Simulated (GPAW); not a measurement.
# Near-edge structure at the S K edge of BaS (Fm-3m), part 2 of 2

Aim: the near-edge shape at the S K edge of BaS (Fm-3m), and what the core hole does to it.

GPAW 26.7.0; X-ray absorption from dipole matrix elements to empty bands, plane-wave PAW PBE.

So far. Step 7 (Excitation energy, S atom 2): The total-energy difference is 2465.47 eV.

## (9) Spectrum with FCH, S atom 2

A smaller cell brings the holes closer; here they are 4.5 Å apart.

Changed against the first core-hole run: supercell atoms from 12 to 6; the field's mesh follows (2×2×2 to 3×3×3).

File xas.py:

```python
import numpy as np
from ase import Atoms
from ase.parallel import parprint, paropen
from gpaw import GPAW, PW, FermiDirac, Mixer, MixerDif, setup_paths
from gpaw.test import gen
setup_paths.insert(0, '.')
gen('S', name='fch1s', xcname='PBE', corehole=(1, 0, 1), write_xml=True)
from gpaw.mpi import world
world.barrier()

atoms = Atoms('Ba3S3',
    cell=[[0, -3.19375, -3.19375],
     [0, -3.19375, 3.19375],
     [-9.58125, -3.19375, 0]],
    scaled_positions=[[0, 0, 0],
     [0.33333333, 0.33333333, 0.33333333],
     [0.66666667, 0.66666667, 0.66666667],
     [0.16666667, 0.16666667, 0.66666667],
     [0.5, 0.5, 0],
     [0.83333333, 0.83333333, 0.33333333]],
    pbc=True)
atoms.calc = calc = GPAW(legacy_gpaw=True, mode=PW(430), xc='PBE', setups={3: 'fch1s'},
    kpts={'size': (3, 3, 3), 'gamma': True}, occupations=FermiDirac(0.02),
    charge=0, mixer=Mixer(0.1, 5, 50), maxiter=150,
    convergence={'density': 0.0001}, txt='scf.txt')
energy = atoms.get_potential_energy() + calc.get_reference_energy()
ef = calc.get_fermi_level()
out = dict(energy=energy, fermi=ef, forces=atoms.get_forces().tolist())
parprint(f'all-electron energy {energy:.4f} eV, Fermi level {ef:.4f} eV')
ev = np.array([[calc.get_eigenvalues(k, s) for k in range(len(calc.get_ibz_k_points()))] for s in range(calc.get_number_of_spins())])
out['homo'], out['lumo'], out['counts'] = ev[ev < ef].max(), ev[ev > ef].min(), sorted(set((ev < ef).sum((0, 2)).tolist()))
out['filled'] = (ev[:, 0] < ef).sum(1).tolist()

from ase.units import Ha
from gpaw.xas import dipole_matrix_elements
nb = int(calc.get_number_of_electrons() / 2) + 119
top, nb = nb, nb + 8 + nb // 12
nscf = calc.fixed_density(kpts={'size': (4, 4, 4), 'gamma': True}, nbands=nb,
    convergence={'bands': top, 'eigenstates': 1e-5}, maxiter=60, txt='nscf.txt')
cell = atoms.cell.array
ops = [cell.T @ U.T @ np.linalg.inv(cell.T) for U in nscf.wfs.kd.symmetry.op_scc]
filled = [24]  # bands filled in the ground state, by spin
E = np.arange(-6, 34, 0.1)
fwhm = np.interp(E, [4, 25], [0.9, 3.5])
Y, X, zero, highest = 0, 0, 1e9, 1e9
for spin in range(nscf.get_number_of_spins()):
    wfs = nscf.wfs
    A = dipole_matrix_elements(wfs.setups[3])
    eps = np.zeros((wfs.kd.nibzkpts, nb))
    d = np.zeros((3, A.shape[1], wfs.kd.nibzkpts, nb), complex)
    for kpt in wfs.kpt_u:
        if kpt.s == spin and 3 in kpt.P_ani:
            eps[kpt.k] = kpt.eps_n * Ha
            d[:, :, kpt.k] = (kpt.weight * wfs.nspins / 2) ** 0.5 * np.inner(A, kpt.P_ani[3])
    world.sum(eps)
    world.sum(d)
    T = np.einsum('amkn,bmkn->abkn', d, d.conj()).real
    T = sum(np.einsum('ai,ijkn,bj->abkn', R, T, R) for R in ops) / len(ops)
    empty = np.ones_like(eps, bool) & (np.arange(nb) >= filled[spin])
    zero, highest = min(zero, eps[empty].min()), min(highest, eps[:, top - 1].min())
    lines = [(eps, T, empty)] if spin == 0 else lines + [(eps, T, empty)]
for eps, T, empty in lines:
    f = np.einsum('aakn->akn', T).reshape(3, -1)
    x = eps.ravel() - zero
    w = np.interp(x, E, fwhm) / 2.35482
    g = np.exp(-0.5 * ((E[:, None] - x) / w) ** 2) / (w * (2 * np.pi) ** 0.5)
    Y = Y + (f * empty.ravel()) @ g.T
    X = X + (f * ~empty.ravel()) @ g.T
out.update(E=E.round(2).tolist(), xas=Y.tolist(), xes=X.tolist(), zero=zero, valid=highest - zero, nk=len(eps), nb=nb)
for i in range(0, len(E), 10):
    parprint(f'{E[i]:7.2f}', *(f'{v:10.3e}' for v in Y[:, i]))
import json
with paropen('out.json', 'w') as f:
    json.dump(out, f)
```

Command:

```sh
OMP_NUM_THREADS=1 mpirun -n 4 gpaw python xas.py
```

Elapsed: 2.5 min, on 4 MPI ranks of Arm Neoverse V2, shared host; peak memory 0.4 GiB.

```csv
E (eV),first run,this run
-2.0,0.00,0.00
-1.0,0.00,0.00
0.0,0.04,0.01
1.0,0.46,0.29
2.0,0.91,1.08
3.0,1.92,1.42
4.0,1.12,1.50
5.0,1.22,1.28
6.0,1.91,1.20
7.0,0.88,1.24
8.0,0.62,0.64
9.0,0.62,0.71
10.0,0.71,0.85
11.0,0.87,0.93
12.0,1.05,1.02
13.0,1.02,0.99
14.0,1.07,1.06
15.0,1.04,1.07
16.0,1.02,1.05
17.0,1.02,1.00
18.0,0.99,0.95
19.0,1.00,0.99
20.0,1.08,1.11
21.0,1.10,1.14
22.0,1.01,1.05
23.0,0.86,0.90
24.0,0.74,0.77
25.0,0.70,0.72
26.0,0.71,0.77
27.0,0.78,0.85
28.0,0.90,0.91
29.0,1.00,0.95
30.0,1.04,1.00
```

Against the first run the r.m.s. difference is 18 %. The highest intensity below 16 eV goes from 2.9 eV (1.96) to 2.5 eV (1.61).

The photon energy of the zero moves by -0.49 eV.

## (10) With and without the hole

Both curves are counted from their own zero, so only the shift of weight within the empty states shows.

```csv
E (eV),no hole,FCH
-2.0,0.00,0.00
-1.0,0.00,0.00
0.0,0.00,0.04
1.0,0.24,0.46
2.0,0.68,0.91
3.0,0.98,1.92
4.0,1.94,1.12
5.0,0.85,1.22
6.0,1.44,1.91
7.0,2.11,0.88
8.0,1.22,0.62
9.0,0.60,0.62
10.0,0.62,0.71
11.0,0.80,0.87
12.0,1.09,1.05
13.0,0.94,1.02
14.0,0.94,1.07
15.0,1.11,1.04
16.0,1.06,1.02
17.0,0.98,1.02
18.0,0.95,0.99
19.0,0.93,1.00
20.0,0.99,1.08
21.0,1.16,1.10
22.0,1.23,1.01
23.0,1.04,0.86
24.0,0.79,0.74
25.0,0.65,0.70
26.0,0.64,0.71
27.0,0.74,0.78
28.0,0.86,0.90
29.0,0.89,1.00
30.0,0.86,1.04
```

With each curve scaled to its own mean, the area from −2 to 6 eV with the hole is 6.6 against 5.2, and the centre of weight from −1 to 20 eV moves by -0.1 eV, while the pattern of peaks shifts by -1.0 eV: the hole pulls the absorber's empty states down.

## (11) Summary of results

```
absorber and edge                               : S K, atom 2 of the ground-state input (counted from 1)
surroundings                                    : 6 Ba at 3.19 Å (octahedral, site symmetry m-3m)
highest intensity below 16 eV                   : 2.9 eV above the zero, height 1.96
photon energy of the zero, with the added terms : 2465.7 eV (raw 2482.6 eV; uncertain by a few eV)
```

What this shows: The S K edge of atom 2, with 6 Ba at 3.19 Å (octahedral, site symmetry m-3m), has its highest intensity of the first 16 eV at 2.9 eV above the zero, near 2469 eV in photon energy (uncertain by a few eV), 2.0 times the mean level of the first 20 eV (Gaussian full width 0.9 eV up to 4 eV, rising linearly to 3.5 eV at 25 eV). With each curve scaled to its own mean, the area from −2 to 6 eV with the hole is 6.6 against 5.2, and the centre of weight from −1 to 20 eV moves by -0.1 eV, while the pattern of peaks shifts by -1.0 eV: the hole pulls the absorber's empty states down. The neutral-cell energy lies -0.1 eV from the charged-cell zero, a gap made of the charged-cell error and of where the added electron settles. The neutral-cell energy with a spin-polarised hole lies -0.2 eV from the charged-cell zero, a gap made of the charged-cell error and of where the added electron settles. Changing the supercell atoms from 12 to 6 alters the shape by 18 % r.m.s., a modest effect on the whole. The mesh is coarse (0.43 Å⁻¹ between points), so small maxima may be mesh ripples. The structure is a published determination, not relaxed.

[Logs are printed without paths, hosts, clocks, repeated set-up lines and the standing remarks that a program may print on its own settings, such as how far it seeks lower states.]

[Hosts, paths, dates, database ids (printed as entryN), source tags and the programs' standing remarks are cut or masked in the printed files.]

[Lists of maxima count a maximum above −3 eV only where it reaches 4 % of the highest in the window and stands out from its surroundings by 2 % of it (1.5 % where it reaches 55 %); shoulders and weaker maxima are passed over, and of the rest the first, up to two pre-edge ones and the few strongest are named.]
